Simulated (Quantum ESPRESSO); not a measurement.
# BP (F-43m): phonons against volume, part 3 of 9

Wanted: mode Grüneisen parameters of BP and a free-energy fit over volumes.

Measurements to reproduce:
- volume expansion coefficient 9.6 1e-6/K near room temperature (given in “Thermal expansion coefficients of high thermal conducting BAs and BP materials (three times its linear coefficient)”, 2019, arxiv:1906.04101)

Quantum ESPRESSO 7.5; DFT PBE, scalar-relativistic, plane waves, GBRV ultrasoft pseudopotentials.

So far. Step 2 (A first coarse run): The start is under 1.1 GPa at this level and looks like an insulator or semiconductor on this mesh. Step 3 (Relaxation): After the last step pw.x solved the final cell once more on a basis chosen for it, which moves the energy without moving the atoms.

## 4. Ground state at this cell

A tight ground state at this cell gives the energy of this member; its pressure is the stress at this cutoff, which can carry an offset from the finite basis.

Input file scf.in:

```
 &control
    calculation='scf',
    prefix='x',
    outdir='./tmp',
    pseudo_dir='./pseudo',
    tprnfor=.true.,
    tstress=.true.,
 /
 &system
    ibrav=0,
    nat=2,
    ntyp=2,
    ecutwfc=40.0,
    ecutrho=240.0,
    occupations='fixed',
    nbnd=6,
 /
 &electrons
    conv_thr=1.0d-12,
    mixing_beta=0.7,
    electron_maxstep=100,
 /
ATOMIC_SPECIES
 B      10.8100  B.upf
 P      30.9738  P.upf
CELL_PARAMETERS angstrom
     0.000000000    2.273250499    2.273250499
     2.273250499    0.000000000    2.273250499
     2.273250499    2.273250499    0.000000000
ATOMIC_POSITIONS crystal
 B      0.000000000   0.000000000   0.000000000
 P      0.250000000   0.250000000   0.250000000
K_POINTS automatic
 12 12 12 0 0 0
```

Started as:

```sh
> OMP_NUM_THREADS=1 mpirun -n 8 pw.x -nk 8 -in scf.in > scf.out
```

The program printed:

```text
[banner, memory and clock lines left out]
Program PWSCF v.7.5

     Message from routine setup:
     using ibrav=0 with symmetry is DISCOURAGED, use correct ibrav instead

     G-vector sticks info

     bravais-lattice index     =            0
     lattice parameter (alat)  =       6.0752  a.u.
     unit-cell volume          =     158.5508 (a.u.)^3
     number of atoms/cell      =            2
     number of atomic types    =            2
     number of electrons       =         8.00
     number of Kohn-Sham states=            6
     kinetic-energy cutoff     =      40.0000  Ry
     charge density cutoff     =     240.0000  Ry
     scf convergence threshold =      1.0E-12
     mixing beta               =       0.7000
     number of iterations used =            8  plain     mixing
     Exchange-correlation=  SLA  PW   PBX  PBC
                           (   1   4   3   4   0   0   0)

     celldm(1)=   6.075208  celldm(2)=   0.000000  celldm(3)=   0.000000
     celldm(4)=   0.000000  celldm(5)=   0.000000  celldm(6)=   0.000000

     crystal axes: (cart. coord. in units of alat)
               a(1) = (   0.000000   0.707107   0.707107 )
               a(2) = (   0.707107   0.000000   0.707107 )
               a(3) = (   0.707107   0.707107   0.000000 )

     reciprocal axes: (cart. coord. in units 2 pi/alat)
               b(1) = ( -0.707107  0.707107  0.707107 )
               b(2) = (  0.707107 -0.707107  0.707107 )
               b(3) = (  0.707107  0.707107 -0.707107 )

     PseudoPot. # 1 for B  read from file:
     ./pseudo/B.upf
     Pseudo is Ultrasoft + core correction, Zval =  3.0
     Using radial grid of  781 points,  4 beta functions with:
                l(1) =   0
                l(2) =   0
                l(3) =   1
                l(4) =   1
     Q(r) pseudized with  8 coefficients,  rinner =    1.100   1.100   1.100

     PseudoPot. # 2 for P  read from file:
     ./pseudo/P.upf
     Pseudo is Ultrasoft + core correction, Zval =  5.0
     Using radial grid of  903 points,  6 beta functions with:
                l(1) =   0
                l(2) =   0
                l(3) =   1
                l(4) =   1
                l(5) =   2
                l(6) =   2
     Q(r) pseudized with  8 coefficients,  rinner =    1.300   1.300   1.300
                                                       1.300   1.300

     atomic species   valence    mass     pseudopotential
     B                 3.00    10.81000     B ( 1.00)
     P                 5.00    30.97380     P ( 1.00)

     24 Sym. Ops. (no inversion) found

   Cartesian axes

     site n.     atom                  positions (alat units)
         1        B      tau(   1) = (   0.0000000   0.0000000   0.0000000  )
         2        P      tau(   2) = (   0.3535534   0.3535534   0.3535534  )

     number of k points=    72
                       cart. coord. in units 2pi/alat
        k(    1) = (   0.0000000   0.0000000   0.0000000), wk =   0.0011574
        k(    2) = (   0.0589256   0.0589256  -0.0589256), wk =   0.0092593
        k(    3) = (   0.1178511   0.1178511  -0.1178511), wk =   0.0092593
        k(    4) = (   0.1767767   0.1767767  -0.1767767), wk =   0.0092593
        k(    5) = (   0.2357023   0.2357023  -0.2357023), wk =   0.0092593
        k(    6) = (   0.2946278   0.2946278  -0.2946278), wk =   0.0092593
        k(    7) = (  -0.3535534  -0.3535534   0.3535534), wk =   0.0046296
        k(    8) = (   0.1178511   0.0000000  -0.0000000), wk =   0.0069444
        k(    9) = (   0.1767767   0.0589256  -0.0589256), wk =   0.0277778
        k(   10) = (   0.2357023   0.1178511  -0.1178511), wk =   0.0277778
        k(   11) = (   0.2946278   0.1767767  -0.1767767), wk =   0.0277778
        k(   12) = (   0.3535534   0.2357023  -0.2357023), wk =   0.0277778
        k(   13) = (  -0.2946278  -0.4124790   0.4124790), wk =   0.0277778
        k(   14) = (  -0.2357023  -0.3535534   0.3535534), wk =   0.0277778
        k(   15) = (  -0.1767767  -0.2946278   0.2946278), wk =   0.0277778
        k(   16) = (  -0.1178511  -0.2357023   0.2357023), wk =   0.0277778
[...]
k(   65) = (  -0.2357023  -0.4714045   0.7071068), wk =   0.0277778
        k(   66) = (  -0.1767767  -0.4124790   0.6481812), wk =   0.0555556
        k(   67) = (  -0.1178511  -0.3535534   0.5892557), wk =   0.0277778
        k(   68) = (  -0.1178511  -0.4714045   0.7071068), wk =   0.0277778
        k(   69) = (  -0.0589256  -0.4124790   0.6481812), wk =   0.0555556
        k(   70) = (   0.0000000  -0.3535534   0.5892557), wk =   0.0277778
        k(   71) = (  -0.7071068   0.2357023   0.0000000), wk =   0.0138889
        k(   72) = (  -0.7071068   0.3535534   0.0000000), wk =   0.0069444

     Dense  grid:     9841 G-vectors     FFT dimensions: (  30,  30,  30)

     Smooth grid:     5521 G-vectors     FFT dimensions: (  25,  25,  25)

     Initial potential from superposition of free atoms

     starting charge       7.9996, renormalised to       8.0000
     Starting wfcs are    8 randomized atomic wfcs

     per-process dynamical memory:    13.5 Mb

     Self-consistent Calculation

     iteration #  1     ecut=    40.00 Ry     beta= 0.70
     Davidson diagonalization with overlap
     ethr =  1.00E-02,  avg # of iterations =  3.1

     total energy              =     -21.93977660 Ry
     estimated scf accuracy    <       0.14958825 Ry

     iteration #  2     ecut=    40.00 Ry     beta= 0.70
     Davidson diagonalization with overlap
     ethr =  1.87E-03,  avg # of iterations =  2.0

     total energy              =     -21.96938714 Ry
     estimated scf accuracy    <       0.02311833 Ry

     iteration #  3     ecut=    40.00 Ry     beta= 0.70
     Davidson diagonalization with overlap
     ethr =  2.89E-04,  avg # of iterations =  2.1

     total energy              =     -21.97321990 Ry
     estimated scf accuracy    <       0.00042284 Ry

     iteration #  4     ecut=    40.00 Ry     beta= 0.70
     Davidson diagonalization with overlap
     ethr =  5.29E-06,  avg # of iterations =  6.2

     total energy              =     -21.97343349 Ry
     estimated scf accuracy    <       0.00013218 Ry

     iteration #  5     ecut=    40.00 Ry     beta= 0.70
     Davidson diagonalization with overlap
     ethr =  1.65E-06,  avg # of iterations =  4.7

     total energy              =     -21.97349148 Ry
     estimated scf accuracy    <       0.00000547 Ry

     iteration #  6     ecut=    40.00 Ry     beta= 0.70
     Davidson diagonalization with overlap
     ethr =  6.83E-08,  avg # of iterations =  4.3

     total energy              =     -21.97349812 Ry
[...]
ethr =  1.16E-10,  avg # of iterations =  3.0

     total energy              =     -21.97349826 Ry
     estimated scf accuracy    <          8.6E-12 Ry

     iteration #  9     ecut=    40.00 Ry     beta= 0.70
     Davidson diagonalization with overlap
     ethr =  1.08E-13,  avg # of iterations = 11.0

     total energy              =     -21.97349826 Ry
     estimated scf accuracy    <          2.8E-11 Ry

     iteration # 10     ecut=    40.00 Ry     beta= 0.70
     Davidson diagonalization with overlap
     ethr =  1.08E-13,  avg # of iterations =  2.6

     total energy              =     -21.97349826 Ry
     estimated scf accuracy    <          5.8E-12 Ry

     iteration # 11     ecut=    40.00 Ry     beta= 0.70
     Davidson diagonalization with overlap
     ethr =  1.00E-13,  avg # of iterations =  1.5

     End of self-consistent calculation

          k = 0.0000 0.0000 0.0000 (   645 PWs)   bands (ev):

    -6.2633   9.1383   9.1383   9.1383  12.5397  12.5397

          k = 0.0589 0.0589-0.0589 (   673 PWs)   bands (ev):

    -6.1387   8.1832   8.9262   8.9262  12.8327  12.8347

          k = 0.1179 0.1179-0.1179 (   673 PWs)   bands (ev):

    -5.7681   6.3164   8.4779   8.4779  13.1435  13.4375

          k = 0.1768 0.1768-0.1768 (   670 PWs)   bands (ev):

    -5.1636   4.3160   8.0280   8.0280  13.1186  13.8935

          k = 0.2357 0.2357-0.2357 (   664 PWs)   bands (ev):

    -4.3591   2.4398   7.6782   7.6782  13.0119  13.9913

          k = 0.2946 0.2946-0.2946 (   673 PWs)   bands (ev):

    -3.4690   0.8846   7.4622   7.4622  12.9249  13.9044

          k =-0.3536-0.3536 0.3536 (   700 PWs)   bands (ev):

    -2.9623   0.1529   7.3896   7.3896  12.8931  13.8508

          k = 0.1179 0.0000-0.0000 (   681 PWs)   bands (ev):

    -6.0971   8.5132   8.5132   8.5752  12.2273  13.3476

          k = 0.1768 0.0589-0.0589 (   674 PWs)   bands (ev):

    -5.8083   6.9518   7.9888   8.4277  12.3233  13.8913

          k = 0.2357 0.1179-0.1179 (   668 PWs)   bands (ev):

    -5.2807   5.0144   7.5373   7.9952  12.7596  14.0751

          k = 0.2946 0.1768-0.1768 (   670 PWs)   bands (ev):

    -4.5383   3.1070   7.2330   7.5107  12.9861  14.1057

          k = 0.3536 0.2357-0.2357 (   673 PWs)   bands (ev):

    -3.6551   1.4314   7.0955   7.1004  13.0141  14.0588

          k =-0.2946-0.4125 0.4125 (   676 PWs)   bands (ev):

    -2.9293   0.3377   6.8006   7.1410  13.0483  14.0398

          k =-0.2357-0.3536 0.3536 (   676 PWs)   bands (ev):

    -3.1124   0.5957   6.6542   7.3435  13.1591  14.1497

          k =-0.1768-0.2946 0.2946 (   673 PWs)   bands (ev):

    -3.9565   1.9539   6.6752   7.6863  13.3164  14.0485

          k =-0.1179-0.2357 0.2357 (   664 PWs)   bands (ev):

    -4.8077   3.7301   6.8747   8.1332  13.4574  13.8323

          k =-0.0589-0.1768 0.1768 (   671 PWs)   bands (ev):

[...]
k =-0.0000-0.1179 0.1179 (   676 PWs)   bands (ev):

[...]
k = 0.2357 0.0000-0.0000 (   681 PWs)   bands (ev):

[...]
k = 0.2946 0.0589-0.0589 (   674 PWs)   bands (ev):

[...]
k = 0.3536 0.1179-0.1179 (   675 PWs)   bands (ev):

[...]
k = 0.4125 0.1768-0.1768 (   676 PWs)   bands (ev):

[...]
k =-0.2357-0.4714 0.4714 (   678 PWs)   bands (ev):

[...]
k =-0.1768-0.4125 0.4125 (   679 PWs)   bands (ev):

[...]
k =-0.1179-0.3536 0.3536 (   677 PWs)   bands (ev):

[...]
k =-0.0589-0.2946 0.2946 (   672 PWs)   bands (ev):

[...]
k = 0.0000-0.2357 0.2357 (   662 PWs)   bands (ev):

[...]
k = 0.3536 0.0000 0.0000 (   681 PWs)   bands (ev):

[...]
k = 0.4125 0.0589-0.0589 (   678 PWs)   bands (ev):

[...]
k = 0.4714 0.1179-0.1179 (   675 PWs)   bands (ev):

[...]
k =-0.1768-0.5303 0.5303 (   684 PWs)   bands (ev):

[...]
k =-0.1179-0.4714 0.4714 (   685 PWs)   bands (ev):

[...]
k =-0.0589-0.4125 0.4125 (   682 PWs)   bands (ev):

[...]
k = 0.0000-0.3536 0.3536 (   676 PWs)   bands (ev):

[...]
k = 0.4714 0.0000-0.0000 (   680 PWs)   bands (ev):

[...]
k = 0.5303 0.0589-0.0589 (   681 PWs)   bands (ev):

[...]
k =-0.1179-0.5893 0.5893 (   686 PWs)   bands (ev):

[...]
k =-0.0589-0.5303 0.5303 (   683 PWs)   bands (ev):

[...]
k = 0.5893 0.0000-0.0000 (   676 PWs)   bands (ev):

[...]
k = 0.0000-0.5893 0.5893 (   684 PWs)   bands (ev):

[...]
k =-0.7071 0.0000 0.0000 (   692 PWs)   bands (ev):

[...]
k = 0.2357 0.1179 0.0000 (   675 PWs)   bands (ev):

[...]
k = 0.2946 0.1768-0.0589 (   672 PWs)   bands (ev):

[...]
k = 0.3536 0.2357-0.1179 (   674 PWs)   bands (ev):

[...]
k = 0.3536 0.1179 0.0000 (   674 PWs)   bands (ev):

[...]
k = 0.4125 0.1768-0.0589 (   678 PWs)   bands (ev):

[...]
k = 0.0000-0.2357 0.3536 (   667 PWs)   bands (ev):

[...]
k = 0.4714 0.1179-0.0000 (   673 PWs)   bands (ev):

[...]
k =-0.1179-0.5893 0.7071 (   677 PWs)   bands (ev):

[...]
k =-0.0589-0.5303 0.6482 (   682 PWs)   bands (ev):

[...]
k =-0.0000-0.4714 0.5893 (   684 PWs)   bands (ev):

[...]
k =-0.7071 0.1179-0.0000 (   674 PWs)   bands (ev):

[...]
k =-0.2357-0.4714 0.7071 (   670 PWs)   bands (ev):

[...]
k =-0.1768-0.4125 0.6482 (   677 PWs)   bands (ev):

[...]
k =-0.1179-0.3536 0.5893 (   682 PWs)   bands (ev):

[...]
k =-0.1179-0.4714 0.7071 (   676 PWs)   bands (ev):

    -1.9748   1.6107   3.8252   4.6263  12.9894  13.9033

          k =-0.0589-0.4125 0.6482 (   683 PWs)   bands (ev):

    -1.4231   1.1754   3.3162   4.4207  13.4955  15.3233

          k = 0.0000-0.3536 0.5893 (   686 PWs)   bands (ev):

    -1.6190   1.3442   3.1350   4.7561  13.8084  15.6406

          k =-0.7071 0.2357 0.0000 (   690 PWs)   bands (ev):

    -1.2471   0.9515   3.8732   3.9971  12.9770  13.5811

          k =-0.7071 0.3536 0.0000 (   684 PWs)   bands (ev):

    -1.1738   1.1158   3.5024   3.7066  14.4725  15.8910

     highest occupied, lowest unoccupied level (ev):     9.1383   10.3948

!    total energy              =     -21.97349826 Ry
     estimated scf accuracy    <          1.3E-14 Ry

     The total energy is the sum of the following terms:
     one-electron contribution =       6.68382209 Ry
     hartree contribution      =       1.27263344 Ry
     xc contribution           =      -8.98594847 Ry
     ewald contribution        =     -20.94400531 Ry

     convergence has been achieved in  11 iterations

     Forces acting on atoms (cartesian axes, Ry/au):

     atom    1 type  1   force =     0.00000000   -0.00000000    0.00000000
     atom    2 type  2   force =    -0.00000000   -0.00000000    0.00000000

     Total force =     0.000000     Total SCF correction =     0.000000

     Computing stress (Cartesian axis) and pressure

          total   stress  (Ry/bohr**3)                   (kbar)     P=       -0.01
  -0.00000004  -0.00000000  -0.00000000           -0.01       -0.00       -0.00
  -0.00000000  -0.00000004  -0.00000000           -0.00       -0.01       -0.00
  -0.00000000  -0.00000000  -0.00000004           -0.00       -0.00       -0.01

     XML data file, charge density, pseudopotentials, collected wavefunctions
```

It took 2.1 s on 8 MPI ranks of Arm Neoverse V1, shared host.

Numbers from this step:

| Item | Value |
| --- | --- |
| pressure | -0.001 GPa |
| gap on the k-mesh | 1.257 eV |

On a basis chosen for the relaxed cell the pressure is -0.001 GPa, small enough for phonons.

(Part 3 of 9 ends here.)

[Logs are printed without paths, hosts, clocks, repeated set-up lines and the standing remarks that a program may print on its own settings, such as how far it seeks lower states.]

[Hosts, paths, dates, database ids (printed as entryN), source tags and the programs' standing remarks are cut or masked in the printed files.]

[A step with changed settings may run another functional than the one named; its input shows which.]

[Of the runs on displaced cells, only some may be shown.]
